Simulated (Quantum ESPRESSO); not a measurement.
# Cl K ELNES/XANES of TiCl3 (P-31m) from DFT, part 2 of 4

Aim: the near-edge shape at the Cl K edge of TiCl3 (P-31m), and what the core hole does to it.

Quantum ESPRESSO 7.5; X-ray absorption near-edge structure, plane-wave PAW PBEsol, one-electron final states by a Lanczos continued fraction.

So far. Step 2 (The field without a hole): The mesh shows no gap, so the system is treated as a metal and the core electron is put at the Fermi level (neutral cell). Step 3 (Spectrum without a core hole, Cl atom 3): Main maxima below 24 eV (height): 0.4 eV (1.00), 1.9 eV (1.86), 9.4 eV (2.14), 19.0 eV (1.26) and 21.0 eV (1.35). A K edge sees empty p states; the first features are Cl p mixed into the empty d states of the Ti neighbours, and the broad ones above probably into the cations' higher empty bands.

### Step 6. The atom with a core hole

Level of this step: all-electron atom with a core hole and its PAW potential, PBEsol, scalar-relativistic (Quantum ESPRESSO).

The final state has one core electron fewer, so a PAW data set is made for an atom with that hole.

Input file Cl.pbesol-nl-kjpaw-1sch.ld1.in:

```
&input
   title='Cl', zed=17., rel=1, iswitch=3, dft='PBESOL',
   config='1s1 2s2 2p6 3s2 3p6 3d-1'
/
&inputp
   file_pseudopw='Cl.pbesol-nl-kjpaw-1sch.UPF', author='',
   lpaw=.true.,
   pseudotype=3,
   lloc=2,
   which_augfun='PSQ',
   rmatch_augfun_nc=.true.,
   nlcc=.true.,
   new_core_ps=.true.,
   rcore=1.3,
   tm=.true.,
   zval=8,
   lgipaw_reconstruction=.true., use_paw_as_gipaw=.true.
/
5
3S  1  0  2.00  0.00  1.20  1.30  0.0
3S  1  0  0.00  6.20  1.20  1.30  0.0
3P  2  1  6.00  0.00  1.30  1.60  0.0
3P  2  1  0.00  3.20  1.30  1.60  0.0
3D  3  2  0.00  1.50  1.10  1.10  0.0
```

Started as:

```sh
$ ld1.x < Cl.pbesol-nl-kjpaw-1sch.ld1.in > Cl.pbesol-nl-kjpaw-1sch.ld1.out
```

The program printed:

```text
     [... banner and references ...]
PAW data will be used for GIPAW calculation
     --------------------------- All-electron run ----------------------------

     Cl
     scalar relativistic calculation

     atomic number is 17.00
     dft =PBESOL   lsd =0 sic =0 latt =0  beta=0.20 tr2=1.0E-14
     Exchange-correlation= PBESOL
                           (   1   4  10   8   0   0   0)
     mesh =1157 r(mesh) = 101.16842 a.u. xmin = -7.00 dx = 0.01250
     1 Ry =  13.60569312 eV, c = 137.03599908

     n l     nl                  e(Ry)          e(Ha)          e(eV)
     1 0     1S 1( 1.00)      -214.8373      -107.4187     -2923.0108
     2 0     2S 1( 2.00)       -20.9697       -10.4849      -285.3075
     2 1     2P 1( 6.00)       -16.9048        -8.4524      -230.0013
[...]
final scf error:  8.0E-15 reached in  22 iterations

     Etot =    -713.803486 Ry,    -356.901743 Ha,   -9711.791180 eV

     Ekin =     716.045379 Ry,     358.022689 Ha,    9742.293683 eV
     Encl =   -1745.460938 Ry,    -872.730469 Ha,  -23748.205875 eV
     Eh   =     361.818087 Ry,     180.909044 Ha,    4922.785864 eV
     Exc  =     -46.206014 Ry,     -23.103007 Ha,    -628.664852 eV

     normalization and overlap integrals

     s(1S/1S) =  1.000000  <r> =   0.0895  <r2> =    0.0107  r(max) =   0.0588
     s(1S/2S) = -0.001304
     s(1S/3S) = -0.000421
     s(2S/2S) =  1.000000  <r> =   0.4246  <r2> =    0.2139  r(max) =   0.3471
     s(2S/3S) = -0.000230
     s(2P/2P) =  1.000000  <r> =   0.3785  <r2> =    0.1778  r(max) =   0.2842
     s(2P/3P) = -0.000171
     s(3S/3S) =  1.000000  <r> =   1.4369  <r2> =    2.4055  r(max) =   1.1964
     s(3P/3P) =  1.000000  <r> =   1.6603  <r2> =    3.3259  r(max) =   1.2895

[...]
final scf error:  8.0E-15 reached in  22 iterations

     Etot =    -713.803486 Ry,    -356.901743 Ha,   -9711.791180 eV

     Ekin =     716.045379 Ry,     358.022689 Ha,    9742.293683 eV
     Encl =   -1745.460938 Ry,    -872.730469 Ha,  -23748.205875 eV
     Eh   =     361.818087 Ry,     180.909044 Ha,    4922.785864 eV
     Exc  =     -46.206014 Ry,     -23.103007 Ha,    -628.664852 eV

     normalization and overlap integrals

     s(1S/1S) =  1.000000  <r> =   0.0895  <r2> =    0.0107  r(max) =   0.0588
     s(1S/2S) = -0.001304
     s(1S/3S) = -0.000421
     s(2S/2S) =  1.000000  <r> =   0.4246  <r2> =    0.2139  r(max) =   0.3471
     s(2S/3S) = -0.000230
     s(2P/2P) =  1.000000  <r> =   0.3785  <r2> =    0.1778  r(max) =   0.2842
     s(2P/3P) = -0.000171
     s(3S/3S) =  1.000000  <r> =   1.4369  <r2> =    2.4055  r(max) =   1.1964
     s(3P/3P) =  1.000000  <r> =   1.6603  <r2> =    3.3259  r(max) =   1.2895

     ------------------------ End of All-electron run ------------------------

     ---------------------- Testing the pseudopotential ----------------------

     Cl
     scalar relativistic calculation

     atomic number is 17.00   valence charge is  8.00
     dft = SLA  PW   PSX  PSC   lsd =0 sic =0 latt =0  beta=0.20 tr2=1.0E-14
     mesh =1157 r(mesh) = 101.16842 xmin = -7.00 dx = 0.01250

     n l     nl             e AE (Ry)        e PS (Ry)    De AE-PS (Ry)
     1 0     3S   1( 2.00)       -1.69873       -1.69875        0.00002
     2 1     3P   1( 6.00)       -0.76032       -0.76033        0.00001

     eps = 6.3E-15  iter =  6

     Etot =    -713.803486 Ry,    -356.901743 Ha,   -9711.791180 eV
     Etotps =   -79.532717 Ry,     -39.766359 Ha,   -1082.097743 eV

     Ekin =      52.332043 Ry,      26.166022 Ha,     712.013722 eV
     Encl =    -121.946996 Ry,     -60.973498 Ha,   -1659.173404 eV
     Ehrt =      36.288244 Ry,      18.144122 Ha,     493.726706 eV
     Ecxc =     -46.206008 Ry,     -23.103004 Ha,    -628.664767 eV
     (Ecc =      -0.394436 Ry,      -0.197218 Ha,      -5.366578 eV)

     ---------------------- End of pseudopotential test ----------------------
```

Run time: 0.7 s. Hardware: 1 MPI rank of Arm Neoverse V1, shared host; peak memory 0.12 GiB.

Removing the core electron and adding it to the valence shell costs the free atom 2825.6 eV.

### Step 7. Cell with XCH, Cl atom 3

The holes are 6.1 Å apart. The excited electron is kept in the cell, where it fills the lowest empty states and screens the hole.

Input file scf.in:

```
&control
   calculation='scf', prefix='x', pseudo_dir='../pp', outdir='tmp', tprnfor=.true.
/
&system
   ibrav=0, nat=8, ntyp=3, nbnd=42
   ecutwfc=52, ecutrho=560
   occupations='smearing', smearing='mv', degauss=0.015
/
&electrons
   conv_thr=8.0e-08, electron_maxstep=120
   mixing_beta=0.5
/
ATOMIC_SPECIES
Ti 1.0 Ti.pbesol-spn-kjpaw.UPF
Cl0 1.0 Cl.pbesol-nl-kjpaw-1sch.UPF
Cl 1.0 Cl.pbesol-nl-kjpaw.UPF
CELL_PARAMETERS angstrom
  3.06923837 -5.31607679 0.00000000
  -3.06923837 -5.31607679 0.00000000
  0.00000000 0.00000000 -6.35003800
ATOMIC_POSITIONS crystal
Ti   0.66666667 0.66666667 0.00000000
Ti   0.33333333 0.33333333 0.00000000
Cl0  0.35695999 0.00000000 0.77807100
Cl   0.64304001 0.35695999 0.77807100
Cl   0.35695999 0.64304001 0.22192900
Cl   0.64304001 0.00000000 0.22192900
Cl   0.00000000 0.64304001 0.77807100
Cl   0.00000000 0.35695999 0.22192900
K_POINTS automatic
5 5 4 0 0 0
```

Started as:

```sh
$ OMP_NUM_THREADS=1 mpirun --oversubscribe --bind-to none -np 4 pw.x -nk 4 -in scf.in > scf.out
```

The program printed:

```text
     [... banner and references ...]
[banner, memory and clock lines left out]
using ibrav=0 with symmetry is DISCOURAGED, use correct ibrav instead

     G-vector sticks info

     bravais-lattice index     =            0
     lattice parameter (alat)  =      11.6000  a.u.
     unit-cell volume          =    1398.3787 (a.u.)^3
     number of atoms/cell      =            8
     number of atomic types    =            3
     number of electrons       =        67.00
     number of Kohn-Sham states=           42
     kinetic-energy cutoff     =      52.0000  Ry
     charge density cutoff     =     560.0000  Ry
     scf convergence threshold =      8.0E-08
     mixing beta               =       0.5000
     number of iterations used =            8  plain     mixing
     Exchange-correlation= SLA  PW   PSX  PSC
                           (   1   4  10   8   0   0   0)

     celldm(1)=  11.600040  celldm(2)=   0.000000  celldm(3)=   0.000000
     celldm(4)=   0.000000  celldm(5)=   0.000000  celldm(6)=   0.000000

     crystal axes: (cart. coord. in units of alat)
               a(1) = (   0.500000  -0.866025   0.000000 )
               a(2) = (  -0.500000  -0.866025   0.000000 )
               a(3) = (   0.000000   0.000000  -1.034465 )

     reciprocal axes: (cart. coord. in units 2 pi/alat)
               b(1) = (  1.000000 -0.577350  0.000000 )
               b(2) = ( -1.000000 -0.577350 -0.000000 )
               b(3) = (  0.000000 -0.000000 -0.966683 )

     PseudoPot. #1 for Ti:     Pseudo is Projector augmented-wave + core cor, Zval = 12.0

     PseudoPot. #2 for Cl:     Pseudo is Projector augmented-wave + core cor, Zval =  8.0

[...]
iteration #  9     ecut=    52.00 Ry     beta= 0.50
     Davidson diagonalization with overlap
     ethr =  4.34E-10,  avg # of iterations =  3.4

     End of self-consistent calculation

          k = 0.0000-0.0000 0.0000 (  8805 PWs)   bands (ev):

   -52.6360 -52.6298 -29.1369 -29.1043 -29.0815 -29.0417 -28.9446 -28.9239
   -16.8252 -11.6693 -11.0832 -11.0340 -10.8558 -10.8513  -4.5202  -4.3516
    -3.8204  -1.0336  -0.8934  -0.3143  -0.3088  -0.2542  -0.1620   0.0050
     0.2898   0.6430   0.7836   1.1508   1.2567   1.5088   1.7105   1.8139
     5.3627   5.3822   5.4612   5.6075   5.6895   5.7483   6.7890   6.8177
     7.1556   7.1880

     [... bands of 32 further k-points ...]

     the Fermi energy is     5.2683 ev

!    total energy              =    -833.30588031 Ry
     total all-electron energy =     -8734.022312 Ry
     estimated scf accuracy    <       0.00000001 Ry
     smearing contrib. (-TS)   =      -0.00566286 Ry
     internal energy E=F+TS    =    -833.30021745 Ry

     The total energy is F=E-TS. E is the sum of the following terms:
     one-electron contribution =    -263.59319621 Ry
     hartree contribution      =     153.90884924 Ry
     xc contribution           =     -78.56861015 Ry
     ewald contribution        =    -239.37033396 Ry
     one-center paw contrib.   =    -405.67692637 Ry

     convergence has been achieved in   9 iterations

     Forces acting on atoms (cartesian axes, Ry/au):

     atom    1 type  1   force =     0.04766117   -0.00193720   -0.04943969
     atom    2 type  1   force =    -0.02215292   -0.04224439   -0.04943969
     atom    3 type  2   force =    -0.02094172    0.03627212    0.05999061
[...]
atom    7 type  3   force =    -0.00475284    0.00027795    0.00433408
     atom    8 type  3   force =     0.00131279    0.00260483    0.01205542

     Total force =     0.123372     Total SCF correction =     0.000109

     XML data file, charge density, pseudopotentials, collected wavefunctions
```

The job ended after 87 s (4 MPI ranks; peak memory 0.48 GiB).

Energy with the hole: -118832.427 eV, cores included.

(Continued in part 3 of 4.)

[Banner, clock and machine lines of the logs are left out without a mark of their own.]

[Logs are printed without paths, hosts, clocks, repeated set-up lines and the standing remarks that a program may print on its own settings, such as how far it seeks lower states.]

[Hosts, paths, dates, database ids (printed as entryN), source tags and the programs' standing remarks are cut or masked in the printed files.]

[Lists of maxima count a maximum above −3 eV only where it reaches 4 % of the highest in the window and stands out from its surroundings by 2 % of it (1.5 % where it reaches 55 %); shoulders and weaker maxima are passed over, and of the rest the first, up to two pre-edge ones and the few strongest are named.]
